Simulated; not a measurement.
**Bands by layer and vacuum level of trilayer T-SnSe2**

How far below the vacuum do the levels of trilayer T-SnSe2 lie, and where along the normal do they sit? Spin–orbit coupling is left out of the bands unless a step names it.

Calculated with an electronic-structure code; DFT, PBEsol, plane-wave PAW, default files, scalar-relativistic.

Most raw output is cut from this account.

**1. The structure**

The cell holds 9 atoms: 6 Se and 3 Sn. Cell: a = 3.811 Å, b = 3.811 Å, c = 30.328 Å, α = 90.0°, β = 90.0°, γ = 120.0°. It derives from SnSe2. How the cell was made: sheets cut from a layered crystal; 3 sheets; fields of 0 to 0.4 V/Å follow. Regions: L1, 1 atom (1 Se); L2, 1 atom (1 Sn); L3, 1 atom (1 Se); mid, 1 atom (1 Sn); rest, 5 atoms (4 Se and 1 Sn). Vacuum lies along c.

**2. Relaxing the atoms**

Levels and vacuum steps follow bond lengths, so the atoms are relaxed first. A dispersion term is on, which sets the spacing of the sheets.

File input.yaml:

```yaml
crystal:
  lattice:
    - [3.811, 0.0, 0.0]
    - [-1.9055, 3.300422814, 0.0]
    - [0.0, 0.0, 30.327728]
  atoms:
    - { symbol: Se, position: [0.333333333, 0.666666667, 0.752701554] }
    - { symbol: Sn, position: [0.0, 0.0, 0.702323102] }
    - { symbol: Se, position: [0.666666667, 0.333333333, 0.651944649] }
    - { symbol: Se, position: [0.333333333, 0.666666667, 0.550378452] }
    - { symbol: Sn, position: [0.0, 0.0, 0.5] }
    - { symbol: Se, position: [0.666666667, 0.333333333, 0.449621548] }
    - { symbol: Se, position: [0.333333333, 0.666666667, 0.348055351] }
    - { symbol: Sn, position: [0.0, 0.0, 0.297676898] }
    - { symbol: Se, position: [0.666666667, 0.333333333, 0.247298446] }
kpoints:
  mp_grid: { grid: [6, 6, 1] }
scf:
  occupations: { method: fermi_dirac, width: 0.02 }
  n_extra_bands: 9
hamiltonian:
  xc: pbesol
  pseudopotentials: { kind: paw }
  dispersion: d3bj
output:
  forces: true
  write_potential: true
  volumetric_format: []
relax:
  f_tol: 0.03
  max_steps: 45
```

On the command line:

```console
$ dft run input.yaml --threads 4 --pin off --max-ram 11264MiB --backend cpu --events-out ev --progress --plain --runs-dir out
```

It took 51 s on 4 threads of Intel Xeon at 2.50GHz (Skylake/Cascade Lake), shared host; peak memory 1 GiB.

Step by step:

| step | energy less that of the first step (eV) | largest force component (eV/Å) |
| --- | --- | --- |
| 1 | 0.0000 | 0.6298 |
| 2 | 0.0947 | 0.8233 |
| 3 | -0.1105 | 0.0662 |
| 4 | -0.1388 | 0.0477 |
| 5 | -0.1705 | 0.0350 |
| 6 | -0.1827 | 0.0237 |
| 7 | -0.1837 | 0.0024 |

Relaxation step 2 was tried and not accepted.

The run keeps the 12 symmetry operations that it works with, so distortions that break them were not tested.

The atoms that moved most (Å):

```csv
atom,dx,dy,dz,length
Se3,0.000,0.000,-0.485,0.485
Se7,0.000,0.000,0.485,0.485
Sn2,0.000,0.000,-0.432,0.432
Sn8,0.000,0.000,0.432,0.432
Se1,0.000,0.000,-0.384,0.384
Se9,0.000,0.000,0.384,0.384
Se6,0.000,0.000,-0.049,0.049
Se4,0.000,0.000,0.049,0.049
```

Numbers from this step:

* free energy: -50400.2271 eV
* Fermi energy: 2.983 eV
* symmetry operations: 12
* gap on the k-mesh: 0.5963 eV
* ionisation potential, upper face: 5.790 eV
* upper vacuum level less the lowest empty level (Kohn–Sham affinity): 5.194 eV
* ionisation potential, lower face: 5.790 eV

The relaxation ends 20 meV an atom lower, with a largest force component of 0.0024 eV/Å.

**3. Bands by layer**

The main run: bands along the zone's path, each state's share in the top and middle regions, the DOS and the planar potential.

File input.yaml:

```yaml
crystal:
  lattice:
    - [3.8110000001, 0.0, 0.0]
    - [-1.9055000001, 3.3004228139, 0.0]
    - [0.0, 0.0, 30.327728]
  atoms:
    - { symbol: Se, position: [0.3333333333, 0.6666666667, 0.7400538887] }
    - { symbol: Sn, position: [0.0, 0.0, 0.6880900811] }
    - { symbol: Se, position: [0.6666666667, 0.3333333333, 0.635964668] }
    - { symbol: Se, position: [0.3333333333, 0.6666666667, 0.5519914999] }
    - { symbol: Sn, position: [0.0, 0.0, 0.5] }
    - { symbol: Se, position: [0.6666666667, 0.3333333333, 0.4480085001] }
    - { symbol: Se, position: [0.3333333333, 0.6666666667, 0.364035332] }
    - { symbol: Sn, position: [0.0, 0.0, 0.3119099189] }
    - { symbol: Se, position: [0.6666666667, 0.3333333333, 0.2599461113] }
kpoints:
  mp_grid: { grid: [12, 12, 1] }
scf:
  occupations: { method: fermi_dirac, width: 0.02 }
  n_extra_bands: 13
hamiltonian:
  xc: pbesol
  pseudopotentials: { kind: paw }
output:
  forces: true
  write_potential: true
  volumetric_format: []
  dos:
    projected: true
    de: 0.05
    e_range: [-30, 12]
    method: { smearing: { sigma: 0.12, scheme: gaussian } }
  eigenstates:
    kpoints:
      - [0.33333333, 0.33333333, 0.0]
      - [0.31666667, 0.31666667, 0.0]
      - [0.3, 0.3, 0.0]
      - [0.28333333, 0.28333333, 0.0]
      - [0.26666667, 0.26666667, 0.0]
      - [0.25, 0.25, 0.0]
      # [... 40 more points ...]
      - [0.36666667, 0.26666667, 0.0]
      - [0.35, 0.3, 0.0]
    e_range: [-8.0, 6.0]
    unfold:
      supercell_matrix: [[1, 0, 0], [0, 1, 0], [0, 0, 1]]
      layers:
        axis: 3
        edges: [0.128054, 0.337972, 0.421973, 0.578027, 0.662027, 0.871946]
```

Run time: 54 s. Hardware: 4 threads; peak memory 1.5 GiB; 3.4 min of CPU time.

Numbers from this step:

| Property | Result |
| --- | --- |
| free energy | -50397.5413 eV |
| Fermi energy | 3.007 eV |
| gap on the k-mesh | 0.5101 eV |
| zero of energy | valence-band maximum |
| share of occupied states in no projected shell | 0.0047 of the occupied states in the window |
| ionisation potential, upper face | 5.702 eV |
| upper vacuum level less the lowest empty level (Kohn–Sham affinity) | 5.225 eV |
| ionisation potential, lower face | 5.702 eV |
| gap on the path | 0.477 eV |

A(k,E), total over k along the path and E. Zero: valence-band maximum.

Ten even steps from '0' (0.0 eV⁻¹) to '9' (12.5 eV⁻¹), each cell a mean:
```
222223323300000254333332223222
222223452255555421100011233222
000000013411211222233322310000
000000000132013210000011000000
000000000002320000000000000000
111112233321112221000000000011
111122100011111111221000002111
111000000000100000112221221111
000000000000000000000112000000
111112222245754433321111000111
122221124558996322233344432211
211112443353136641112221122112
221232222420002344421111111222
001222124210001222223444321000
012222232000000021122122333310
443332320000000001110000023244
433332000000000000112110011444
111100000000000000001111112211
000000000011111100000011110000
000000012111111122100000000000
000013311111111111231000000000
113320000000000000002322222111
```
Columns: k along the path (Å⁻¹) from 0 to 2.60; rows upwards: E (eV) from -7.45 to 5.22.

A(k,E), top over k along the path and E. Zero: valence-band maximum.

Values in eV⁻¹, 12 rows by 16 columns, each cell a mean:
```
0.90 0.86 1.00 1.20 1.03 0.94 0.90 0.94 1.27 0.96 0.62 0.66 0.65 0.86 1.03 0.91
0.07 0.12 0.11 0.17 0.69 0.87 0.54 0.69 0.67 0.54 0.53 0.53 0.53 0.41 0.06 0.05
0.15 0.07 0.04 0.05 0.19 0.29 0.76 0.55 0.22 0.09 0.02 0.02 0.02 0.02 0.02 0.13
0.28 0.47 0.57 0.56 0.43 0.46 0.39 0.45 0.39 0.49 0.44 0.18 0.14 0.31 0.47 0.29
0.14 0.09 0.03 0.05 0.11 0.09 0.17 0.09 0.09 0.11 0.26 0.48 0.50 0.30 0.10 0.14
0.43 0.53 0.54 0.55 0.90 1.35 2.19 1.72 0.89 0.82 0.79 0.71 0.77 0.65 0.51 0.41
0.68 0.50 0.70 0.99 0.81 1.17 0.41 0.85 1.40 0.95 0.57 0.48 0.39 0.55 0.60 0.70
0.13 0.56 0.54 0.60 0.93 0.18 0.13 0.15 0.43 0.58 0.80 0.97 1.03 0.87 0.49 0.11
1.32 1.03 0.91 0.63 0.08 0.01 0.01 0.01 0.04 0.37 0.41 0.20 0.14 0.29 0.79 1.30
0.31 0.32 0.21 0.02 0.02 0.02 0.03 0.03 0.02 0.03 0.24 0.47 0.47 0.53 0.47 0.37
0.02 0.02 0.02 0.22 0.52 0.53 0.50 0.51 0.52 0.43 0.07 0.03 0.04 0.03 0.02 0.02
0.28 0.58 0.66 0.39 0.12 0.15 0.13 0.15 0.13 0.21 0.58 0.56 0.54 0.54 0.48 0.24
```
Columns: k along the path (Å⁻¹) from 0 to 2.60; rows upwards: E (eV) from -7.45 to 5.22.

A(k,E), middle over k along the path and E. Zero: valence-band maximum.

Values in eV⁻¹, 12 rows by 16 columns, each cell a mean:
```
0.70 0.67 1.02 1.35 1.20 1.25 0.83 1.02 1.50 1.16 0.95 0.97 0.91 0.96 1.08 0.74
0.10 0.18 0.16 0.28 0.93 1.13 0.92 1.07 1.05 0.63 0.73 0.79 0.83 0.62 0.11 0.07
0.34 0.14 0.05 0.06 0.20 0.61 1.36 1.02 0.38 0.17 0.03 0.03 0.03 0.02 0.03 0.28
0.11 0.51 0.82 0.82 0.67 0.52 0.35 0.46 0.52 0.56 0.55 0.39 0.31 0.53 0.60 0.14
0.38 0.22 0.05 0.11 0.26 0.17 0.24 0.14 0.21 0.24 0.40 0.52 0.62 0.32 0.22 0.37
0.75 0.79 0.86 0.82 1.12 2.04 3.35 2.55 1.52 1.36 1.26 1.00 0.92 0.78 0.71 0.76
0.65 0.49 0.78 1.25 1.29 1.49 0.57 1.34 1.65 0.97 0.62 0.67 0.66 0.83 0.80 0.67
0.23 0.75 0.88 0.94 1.24 0.56 0.27 0.35 0.86 1.06 1.15 1.14 1.25 0.89 0.59 0.19
1.49 1.32 1.02 1.10 0.33 0.02 0.02 0.02 0.13 0.62 0.62 0.48 0.41 0.83 1.26 1.49
0.98 0.83 0.68 0.05 0.02 0.03 0.05 0.04 0.02 0.08 0.47 0.67 0.64 0.76 0.75 0.99
0.03 0.03 0.03 0.19 0.46 0.41 0.38 0.37 0.43 0.39 0.09 0.05 0.13 0.08 0.03 0.03
0.24 0.76 0.83 0.62 0.33 0.40 0.36 0.40 0.35 0.48 0.78 0.72 0.42 0.36 0.28 0.21
```
Columns: k along the path (Å⁻¹) from 0 to 2.60; rows upwards: E (eV) from -7.45 to 5.22.

Peaks of A(k,E) at the labelled points: for each region the eleven nearest the zero at most, each over 6 % of that point's highest, and the highest may be left out; weight and spread sum the levels within three half widths or 0.3 eV, so near peaks share levels. Peaks of the spectral function, the first 40 of 99 rows:

```
point  weight on  E (eV)  A (1/eV)  weight near the peak  rms spread of levels (eV)
    K      total   -4.21      14.3                     3                      0.051
    K      total   -4.11     9.299                     3                      0.051
    K      total   -3.79     17.43                     3                      0.019
    K      total   -3.47     6.823                     2                      0.147
    K      total   -2.01     12.65                     2                          0
    K      total   -1.21     12.68                     2                          0
    K      total   -0.49     12.69                     2                          0
    K      total    0.73      6.43                     1                          0
    K      total    1.47     6.391                     1                          0
    K      total    2.19     6.424                     1                          0
    K      total    4.37     12.69                     2                          0
    K        top   -4.61     1.443                 0.213                          0
    K        top   -4.21     3.962                 0.704                      0.039
    K        top   -3.79     4.316                 0.757                      0.019
    K        top   -3.47     1.229                 0.449                      0.143
    K        top   -2.01     2.394                 0.378                          0
    K        top   -1.21     3.568                 0.565                          0
    K        top   -0.49     1.973                 0.309                          0
    K        top    0.73     0.938                 0.145                          0
    K        top    1.47     1.906                   0.3                          0
    K        top    2.19     1.178                 0.183                          0
    K        top    4.37     2.694                 0.424                          0
    K     middle   -4.61     6.627                 1.031                          0
    K     middle   -4.11      3.65                 0.601                      0.035
    K     middle   -3.79     4.817                 0.736                      0.004
    K     middle   -3.47     2.655                 0.413                      0.041
    K     middle   -2.01     4.571                 0.725                          0
    K     middle   -1.21     0.811                 0.121                          0
    K     middle   -0.49     5.035                 0.797                          0
    K     middle    0.73     2.718                 0.425                          0
    K     middle    2.19      2.68                  0.42                          0
    K     middle    4.37     4.423                 0.699                          0
    K     middle    5.13     0.893                 0.134                          0
    Γ      total   -2.37     6.249                     1                          0
    Γ      total   -1.47     6.812                     1                          0
    Γ      total   -1.03     15.89                     6                      0.099
    Γ      total   -0.93     16.84                     6                      0.099
    Γ      total   -0.79     16.29                     8                      0.161
    Γ      total   -0.59     16.15                     9                      0.166
    Γ      total   -0.43     19.96                     7                      0.102
```

The DOS has structure finer than the step of the table below, so its rows give means over 2 eV, whole bins alone (the curve runs from -23.3 to 4.93 eV). Peaks (eV: height): total -21.4: 111, -12.0: 13.5; Se 4p -2.9: 5.69, -1.2: 9.15, -0.6: 9.78, 1.5: 3.31; Se 4s -12.0: 12.0; Sn 5p -12.5: 1.31, -2.9: 1.78, 4.1: 4.51; Sn 5s -7.4: 3.65, -6.6: 1.87, 1.5: 1.74, 1.9: 1.52.

DOS against E, zero at the valence-band maximum; means over each step; values in states/eV/cell:

```
E (eV)   total   Se 4p   Se 4s    Sn 5p   Sn 5s    Sn 4d
   -22    15.0  0.0339  0.0242  0.00346  3.8e-4     14.9
   -20  0.0278  2.9e-5       0        0       0   0.0277
   -18       0       0       0        0       0        0
   -16       0       0       0        0       0        0
   -14    1.33  0.0564   0.884    0.159   0.229   8.4e-4
   -12    4.67  0.0660    3.87    0.589   0.116   0.0254
   -10       0       0       0        0       0        0
    -8    1.51   0.535   0.108  0.00180   0.853  0.00129
    -6    1.74   0.686   0.320   0.0807   0.644  0.00102
    -4    4.55    3.08   0.146     1.23  0.0461  0.00541
    -2    6.70    5.44   0.138    0.959  0.0729   0.0138
     0    4.03    3.60  0.0423    0.119   0.184   0.0127
     2    2.51    1.49  0.0315    0.125   0.768  0.00125
```

Sums over each group's atoms; a table of it gives point samples, which can step over narrow peaks. The DOS of the group by E, zero at the valence-band maximum; 7 of 15 lines; values in states/eV:

| E (eV) | other layers: Se 4p | other layers: Se 4s | layer 1: Se 4p | layer 3: Se 4p | layer 2: Sn 5p | other layers: Sn 5p | middle: Sn 5p |
| --- | --- | --- | --- | --- | --- | --- | --- |
| -16 | 0 | 0 | 0 | 0 | 0 | 0 | 0 |
| -14 | 0.0327 | 0.610 | 0.00715 | 0.00694 | 0.0218 | 0.0218 | 0.0425 |
| -12 | 0.0835 | 6.85 | 0.0124 | 0.0226 | 0.334 | 0.334 | 0.259 |
| -10 | 0 | 0 | 0 | 0 | 0 | 0 | 0 |
| -8 | 0.00232 | 1.4e-4 | 2.1e-4 | 2.7e-4 | 1.9e-6 | 1.9e-6 | 0 |
| -6 | 0.286 | 0.214 | 0.0939 | 0.0948 | 2.7e-4 | 2.7e-4 | 1.4e-4 |
| -4 | 1.99 | 0.0964 | 0.407 | 0.530 | 0.403 | 0.403 | 0.409 |
| -2 | 3.40 | 0.0839 | 1.04 | 0.628 | 0.305 | 0.305 | 0.217 |
| 0 | 1.00 | 0.0170 | 0.143 | 0.215 | 0.0120 | 0.0120 | 0.00685 |
| 2 | 1.63 | 0.0307 | 0.434 | 0.437 | 0.0562 | 0.0562 | 0.0638 |
| 4 | 1.12 | 0.387 | 0.291 | 0.245 | 1.28 | 1.28 | 1.40 |

Simulated valence spectra by photon energy, shown to 13 eV, since a deeper line would dwarf them at some energies; the 100 % can be that line's tail at the edge; this run's widths, added to any smearing of the DOS itself: Gaussian 0.35 eV, Lorentzian 0.2 eV. Intensity against binding energy, zero at the valence-band maximum; values in % of the maximum within 13 eV:

```
binding energy (eV)  21.2 eV  60 eV  1486.7 eV  5950 eV
               -1.0     2.07   1.60       1.49    0.731
               -0.5     4.63   2.75       3.20     1.56
                0.0     26.9   12.1       18.1     8.70
                0.5     91.3   42.3       59.6     28.4
                1.0     97.6   48.5       62.0     29.8
                1.5     79.9   39.1       51.8     25.7
                2.0     68.8   32.8       46.0     23.6
                2.5     65.2   30.1       45.4     24.3
                3.0     63.9   29.5       45.3     24.7
                3.5     53.3   24.3       39.1     21.7
                4.0     41.2   19.6       30.8     17.4
                4.5     37.4   18.0       28.1     15.9
                5.0     19.9   9.58       15.8     9.26
                5.5     6.59   5.60       7.62     5.67
                6.0     7.69   10.4       12.8     11.1
                6.5     13.3   16.8       23.7     21.4
                7.0     15.4   18.9       27.2     25.0
                7.5     16.5   18.6       27.7     25.6
                8.0     2.40   4.18       4.17     3.66
                8.5    0.809   2.85       1.61     1.27
                9.0    0.506   2.81       1.26    0.942
                9.5    0.371   3.00       1.24    0.928
               10.0    0.292   3.39       1.42     1.11
               10.5    0.240   4.10       1.94     1.62
               11.0        -   5.86       3.48     3.15
               11.5        -   18.4       15.3     14.9
               12.0        -   96.7       94.3     94.1
               12.5        -   63.0       73.3     73.8
```

Maxima picked by a test of local sharpness, so broad peaks and shoulders can be missing; peaks within 0.45 eV of a curve's cut are left out. Valence peaks, by row:

```csv
photon energy (eV),binding energy (eV),height (% of the maximum within 13 eV),main shell,its share (%)
21.2,7.346,19.37,Se 4p,99.02
21.2,2.796,67.7,Se 4p,91.55
21.2,0.6958,100,Se 4p,98.82
60,21.35,14989,Sn 4d,99.99
60,12.05,100,Se 4s,73.47
60,7.296,22.42,Sn 5s,42.63
60,2.796,31.25,Se 4p,71.42
60,1.046,48.64,Se 4p,76
60,0.7958,48.31,Se 4p,75.59
1487,21.35,1929,Sn 4d,99.9
1487,12.1,100,Se 4s,91.54
1487,7.346,32.7,Sn 5s,49.67
1487,2.796,47.58,Se 4p,80.14
1487,0.6958,64.38,Se 4p,93.69
5950,21.35,457.3,Sn 4d,99.68
5950,12.1,100,Se 4s,94.65
5950,7.346,30.2,Sn 5s,67.22
5950,2.796,25.72,Se 4p,68.23
5950,0.6958,30.7,Se 4p,90.18
```

The planar mean, electrostatic potential oscillates, so the rows of the table below give means over windows of 2.88 Å about each position, cut where the curve ends. Its maxima inside the range that stand out by 2 % of the span (Å: eV): 9.4: -1.07, 12.4: 3.83, 15.2: -1.06, 18.0: 3.83, 20.9: -1.07. Its minima: 8.7: -4.37, 10.2: -4.39, 14.3: -4.44, 16.0: -4.44, 20.1: -4.39, 21.6: -4.37.

From the valence-band maximum. Planar mean, electrostatic potential against z; means over each step:

z (Å), planar mean, electrostatic potential (eV) and a bar from the least value:
```
     1.44       5.70 ##############################
     4.32       5.69 ##############################
     7.20       0.99 #############
    10.08      -2.84 
    12.96      -0.31 #########
    15.84      -2.81 
    18.72      -0.36 #########
    21.60      -2.67 #
    24.48       4.87 ###########################
    27.36       5.70 ##############################
```

(Part 1 of 2 ends here.)

[Logs are printed without paths, hosts, clocks, repeated set-up lines and the standing remarks that a program may print on its own settings, such as how far it seeks lower states.]

[Hosts, paths, dates, database ids (printed as entryN), source tags and the programs' standing remarks are cut or masked in the printed files.]

[Maps of the electrostatic potential energy from the program leave out the sawtooth potential of an applied field or a dipole correction, so their vacuum need not be flat; work functions include it.]
